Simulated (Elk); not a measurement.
# Optical spectrum of TaN, level by level

How far do the settings move the optical read-outs of TaN?

Method: DFT, LDA, all-electron APW+lo, Dirac cores, scalar-relativistic bands, independent-particle optical response without local fields, in Elk 11.2.3 (patched build).

Report form: the programs' logs are mostly left out.

## Step 1: Starting point

Symmetry: Fm-3m, No. 225, cubic system. The conventional cell has a = 4.358 Å, b = 4.358 Å, c = 4.358 Å, α = 90.00°, β = 90.00°, γ = 90.00°. Nearest to Ta lie 6 N at 2.18 Å. Nearest to N lie 6 Ta at 2.18 Å. Farther neighbours and most contacts between anions are not listed.

## Step 2: Ground state

The self-consistent density comes first; it also tells whether there is a gap, which decides the occupations and the need for a Drude term.

This step: DFT, LDA, all-electron APW+lo, Dirac cores, scalar-relativistic bands, ground state (Elk 11.2.3 (patched build)).

elk.in reads:

```
tasks
  0
  120

xctype
  3

nempty
  12

lorbcnd
  .true.

rgkmax
  7.0

swidth
  0.0018375

maxscl
  100

epsengy
  1e-05

sppath
  './'

avec
  0.000000000000 4.117713225560 4.117713225560
  4.117713225560 0.000000000000 4.117713225560
  4.117713225560 4.117713225560 0.000000000000

atoms
  2
  'Ta.in'
  1
  0.500000000000 0.500000000000 0.500000000000   0.000 0.000 0.000
  'N.in'
  1
  0.000000000000 0.000000000000 0.000000000000   0.000 0.000 0.000

ngridk
  12 12 12
```

Launch:

```sh
$ OMP_NUM_THREADS=4 elk
```

The job ended after 10 s (4 threads of Arm Neoverse V1, shared host; peak memory 0.07 GiB; 33 s of CPU time).

Numbers from this step:

| Item | Value |
| --- | --- |
| total energy | -15671 Ha |
| Fermi energy | 15.87 eV |
| DOS at the Fermi level | 1.141 states/eV/cell |

There are states at the Fermi level within the smearing, so the occupations stay smeared and the carriers get a Drude term.

## Step 3: Independent particles

With the density converged, the vertical transitions are summed over the zone.

This step: DFT, LDA, all-electron APW+lo, Dirac cores, scalar-relativistic bands, independent-particle optical response without local fields (Elk 11.2.3 (patched build)).

elk.in, as its differences from that of step 2:

```diff
@@ -1,4 +1,9 @@
 tasks
-  0
-  120
+  121
+
+optcomp
+  1 1
+
+intraband
+  .true.
 
@@ -17,9 +22,7 @@
 swidth
-  0.0018375
+  0.0055124
 
-maxscl
-  100
-
-epsengy
-  1e-05
+wplot
+  400 100 0
+  0.0 0.58799
```

Launch:

```sh
$ OMP_NUM_THREADS=4 elk
```

Elapsed: 2.6 s, on 4 threads; peak memory 0.04 GiB.

Read-outs, printed or worked out from the files:

| Item | Value |
| --- | --- |
| Drude plasma energy, first axis | 10.42 eV |

Sum at mesh points, not converged in k. Im ε, E ∥ x against photon energy; read off at these points:

```tsv
photon energy (eV)	Im ε, E ∥ x
0.5	276
1.0	35.6
1.5	14.7
2.0	8.64
2.5	5.41
3.0	3.14
3.5	2.48
4.0	3.69
4.5	3.86
5.0	4.29
5.5	6.43
6.0	5.72
6.5	7.64
7.0	6.43
7.5	6.38
8.0	6.85
8.5	7.53
9.0	6.64
9.5	7.09
10.0	6.08
10.5	5.86
11.0	6.52
11.5	6.04
12.0	5.44
12.5	4.95
13.0	2.72
13.5	2.55
14.0	2.25
14.5	1.91
15.0	1.69
15.5	1.52
```

## Step 4: Ground state with PBE

The potential changes, so the ground state is converged anew from the last density.

This step: DFT, PBE, all-electron APW+lo, Dirac cores, scalar-relativistic bands, ground state (Elk 11.2.3 (patched build)).

elk.in, as its differences from that of step 3:

```diff
@@ -1,12 +1,7 @@
 tasks
-  121
-
-optcomp
-  1 1
-
-intraband
-  .true.
+  1
+  120
 
 xctype
-  3
+  20
 
@@ -22,7 +17,9 @@
 swidth
-  0.0055124
+  0.0018375
 
-wplot
-  400 100 0
-  0.0 0.58799
+maxscl
+  100
+
+epsengy
+  1e-05
```

Launch:

```sh
$ OMP_NUM_THREADS=4 elk
```

The job ended after 15 s (4 threads; peak memory 0.1 GiB).

Read-outs, printed or worked out from the files:

```
total energy           : -15681 Ha
Fermi energy           : 16.23 eV
DOS at the Fermi level : 1.113 states/eV/cell
```

## Step 5: Functional PBE

Another local or semilocal functional on the same cell shows how much of the result is the choice of functional.

This step: DFT, PBE, all-electron APW+lo, Dirac cores, scalar-relativistic bands, independent-particle optical response without local fields (Elk 11.2.3 (patched build)).

elk.in, as its differences from that of step 4:

```diff
@@ -1,4 +1,9 @@
 tasks
-  1
-  120
+  121
+
+optcomp
+  1 1
+
+intraband
+  .true.
 
@@ -17,9 +22,7 @@
 swidth
-  0.0018375
+  0.0055124
 
-maxscl
-  100
-
-epsengy
-  1e-05
+wplot
+  400 100 0
+  0.0 0.58799
```

Launch:

```sh
$ OMP_NUM_THREADS=4 elk
```

It took 2.8 s on 4 threads; peak memory 0.04 GiB.

Read-outs, printed or worked out from the files:

| Item | Value |
| --- | --- |
| Drude plasma energy, first axis | 10.30 eV |

The runs together. Im ε against photon energy; read off at these points:

```tsv
photon energy (eV)	base run	functional PBE
0.5	276	279
1.0	35.6	36.0
1.5	14.7	14.4
2.0	8.64	8.76
2.5	5.41	5.56
3.0	3.14	3.29
3.5	2.48	2.45
4.0	3.69	3.85
4.5	3.86	3.69
5.0	4.29	3.98
5.5	6.43	6.49
6.0	5.72	5.65
6.5	7.64	7.19
7.0	6.43	6.58
7.5	6.38	6.59
8.0	6.85	6.79
8.5	7.53	7.51
9.0	6.64	6.73
9.5	7.09	6.86
10.0	6.08	6.03
10.5	5.86	6.12
11.0	6.52	6.22
11.5	6.04	6.05
12.0	5.44	5.80
12.5	4.95	4.70
13.0	2.72	2.80
13.5	2.55	2.36
14.0	2.25	2.04
14.5	1.91	2.07
15.0	1.69	1.69
15.5	1.52	1.41
```

The Drude plasma energy along the first axis goes from 10.4 to 10.3 eV, at 1.4 times the base run's time with the bands' step included (this step alone took 2.8 s, against 2.6 s).

## Step 6: Ground state with TB-mBJ

This step: DFT, mBJ, all-electron APW+lo, Dirac cores, scalar-relativistic bands, ground state (Elk 11.2.3 (patched build)).

elk.in, as its differences from that of step 5:

```diff
@@ -1,12 +1,10 @@
 tasks
-  121
-
-optcomp
-  1 1
-
-intraband
-  .true.
+  1
+  120
 
 xctype
-  20
+  100 208 12
+
+metagga
+  .true.
 
@@ -22,7 +20,9 @@
 swidth
-  0.0055124
+  0.0018375
 
-wplot
-  400 100 0
-  0.0 0.58799
+maxscl
+  100
+
+epsengy
+  1e-05
```

Launch:

```sh
$ OMP_NUM_THREADS=4 elk
```

Elapsed: 65 s, on 4 threads; peak memory 0.21 GiB; 3.5 min of CPU time.

This step gave:

* Fermi energy: 17.06 eV
* DOS at the Fermi level: 1.077 states/eV/cell

## Step 7: Functional TB-mBJ

The TB-mBJ potential is a meta-GGA potential fitted to gaps; it has no energy functional, so it serves for bands and spectra only.

This step: DFT, mBJ, all-electron APW+lo, Dirac cores, scalar-relativistic bands, independent-particle optical response without local fields (Elk 11.2.3 (patched build)).

elk.in, as its differences from that of step 6:

```diff
@@ -1,4 +1,9 @@
 tasks
-  1
-  120
+  121
+
+optcomp
+  1 1
+
+intraband
+  .true.
 
@@ -20,9 +25,7 @@
 swidth
-  0.0018375
+  0.0055124
 
-maxscl
-  100
-
-epsengy
-  1e-05
+wplot
+  400 100 0
+  0.0 0.58799
```

Launch:

```sh
$ OMP_NUM_THREADS=4 elk
```

Wall time 3 s (4 threads); peak memory 0.04 GiB; 12 s of CPU time.

This step gave:

| Quantity | Value |
| --- | --- |
| Drude plasma energy, first axis | 10.53 eV |

TB-mBJ gaps from this build of Elk lie 0.1 to 0.25 eV off published all-electron values in test cases.

The runs together. The Im ε by photon energy; read off at these points:

```tsv
photon energy (eV)	base run	functional TB-mBJ
0.5	276	278
1.0	35.6	35.6
1.5	14.7	14.2
2.0	8.64	7.96
2.5	5.41	5.47
3.0	3.14	3.34
3.5	2.48	2.20
4.0	3.69	2.93
4.5	3.86	2.66
5.0	4.29	3.86
5.5	6.43	3.47
6.0	5.72	4.44
6.5	7.64	6.05
7.0	6.43	4.80
7.5	6.38	6.61
8.0	6.85	6.04
8.5	7.53	7.31
9.0	6.64	7.25
9.5	7.09	6.79
10.0	6.08	7.83
10.5	5.86	7.05
11.0	6.52	5.48
11.5	6.04	6.30
12.0	5.44	5.84
12.5	4.95	4.32
13.0	2.72	4.20
13.5	2.55	2.84
14.0	2.25	2.16
14.5	1.91	1.82
15.0	1.69	1.85
15.5	1.52	1.42
```

The Drude plasma energy along the first axis goes from 10.4 to 10.5 eV, at 5.2 times the base run's time with the bands' step included (this step alone took 3 s, against 2.6 s).

## Step 8: Ground state with TB-mBJ and spin-orbit coupling

This step: DFT, mBJ, all-electron APW+lo, Dirac cores, scalar-relativistic bands with second-variational spin-orbit coupling, ground state (Elk 11.2.3 (patched build)).

elk.in, as its differences from that of step 7:

```diff
@@ -1,9 +1,4 @@
 tasks
-  121
-
-optcomp
-  1 1
-
-intraband
-  .true.
+  1
+  120
 
@@ -24,8 +19,16 @@
 
+spinorb
+  .true.
+
+cmagz
+  .true.
+
 swidth
-  0.0055124
+  0.0018375
 
-wplot
-  400 100 0
-  0.0 0.58799
+maxscl
+  100
+
+epsengy
+  1e-05
```

Launch:

```sh
$ OMP_NUM_THREADS=4 elk
```

Wall time 10 min (4 threads); peak memory 0.59 GiB.

This step gave:

```
Fermi energy           : 17.05 eV
DOS at the Fermi level : 0.9167 states/eV/cell
total moment           : 1.77e-22 μB
```

## Step 9: Spin-orbit coupling, TB-mBJ

Spin-orbit coupling splits p, d and f bands, most on heavy atoms, and doubles the states to solve for.

This step: DFT, mBJ, all-electron APW+lo, Dirac cores, scalar-relativistic bands with second-variational spin-orbit coupling, independent-particle optical response without local fields (Elk 11.2.3 (patched build)).

elk.in, as its differences from that of step 8:

```diff
@@ -1,4 +1,9 @@
 tasks
-  1
-  120
+  121
+
+optcomp
+  1 1
+
+intraband
+  .true.
 
@@ -26,9 +31,7 @@
 swidth
-  0.0018375
+  0.0055124
 
-maxscl
-  100
-
-epsengy
-  1e-05
+wplot
+  400 100 0
+  0.0 0.58799
```

Launch:

```sh
$ OMP_NUM_THREADS=4 elk
```

Wall time 10 s (4 threads); peak memory 0.04 GiB.

Numbers from this step:

| Property | Result |
| --- | --- |
| Drude plasma energy, first axis | 9.494 eV |

TB-mBJ gaps from this build of Elk lie 0.1 to 0.25 eV off published all-electron values in test cases.

The runs together. The Im ε by photon energy; read off at these points:

```tsv
photon energy (eV)	functional TB-mBJ	spin-orbit coupling, TB-mBJ
0.5	278	357
1.0	35.6	41.5
1.5	14.2	17.2
2.0	7.96	9.31
2.5	5.47	6.03
3.0	3.34	3.45
3.5	2.20	2.39
4.0	2.93	2.93
4.5	2.66	2.93
5.0	3.86	3.39
5.5	3.47	3.51
6.0	4.44	4.82
6.5	6.05	5.87
7.0	4.80	5.22
7.5	6.61	6.65
8.0	6.04	5.77
8.5	7.31	7.30
9.0	7.25	6.88
9.5	6.79	6.83
10.0	7.83	7.90
10.5	7.05	6.70
11.0	5.48	5.84
11.5	6.30	6.02
12.0	5.84	5.90
12.5	4.32	4.36
13.0	4.20	4.18
13.5	2.84	2.80
14.0	2.16	2.20
14.5	1.82	1.67
15.0	1.85	1.99
15.5	1.42	1.42
```

Against “functional TB-mBJ”: The Drude plasma energy along the first axis goes from 10.5 to 9.49 eV, at 9.3 times that run's time with the bands' step included (this step alone took 10 s, against 3 s).

## Step 10: Runs side by side

Times include the step that made the bands; memory is that of the last step alone.

Times are for 4 threads of Arm Neoverse V1, shared host. The runs compared:

```tsv
no.	run	Drude plasma energy, first axis (eV)	time	memory (GiB)
1	independent particles	10.42	13 s	0.04
2	functional PBE	10.30	18 s	0.04
3	functional TB-mBJ	10.53	68 s	0.04
4	spin-orbit coupling, TB-mBJ	9.494	10 min	0.04
```

## Step 11: Summary of results

| Property | Result |
| --- | --- |
| Drude plasma energy, first axis | 10.4 eV |

What this shows: The Drude plasma energy along the first axis moves most in “spin-orbit coupling, TB-mBJ, against functional TB-mBJ” (-10 %), “functional PBE” (-1 %) and “functional TB-mBJ” (+1 %). Along x the bare Drude plasma energy is 10.4 eV; Re ε first rises through zero at 4.70 eV, far lower, because interband transitions screen the carriers. Im ε is 2.9 there, so the loss peak at that energy is weak. Across the runs of step 10 the Drude plasma energy, first axis runs from 9.49 eV (spin-orbit coupling, TB-mBJ) to 10.5 eV (functional TB-mBJ), while the wall time spans a factor of 49. The carriers' damping of 0.15 eV is typed, not computed; at 0.8 eV the carriers give 45 % of Im ε along the first axis; the rest comes from the sum over bands, which at low energy also holds close bands and the noise of the mesh. Spin-orbit coupling is left out of the base run although heavy atoms are present. In the base run the sum runs over mesh points 0.21 Å⁻¹ apart with no interpolation, so peaks are partly noise of the mesh, and the Drude plasma energy, a sum over the Fermi surface, isn't converged.

[Machine, clock and banner lines and Python warnings are left out of the logs.]

[Logs are printed without paths, hosts, clocks, repeated set-up lines and the standing remarks that a program may print on its own settings, such as how far it seeks lower states.]

[Hosts, paths, dates, database ids (printed as entryN), source tags and the programs' standing remarks are cut or masked in the printed files.]
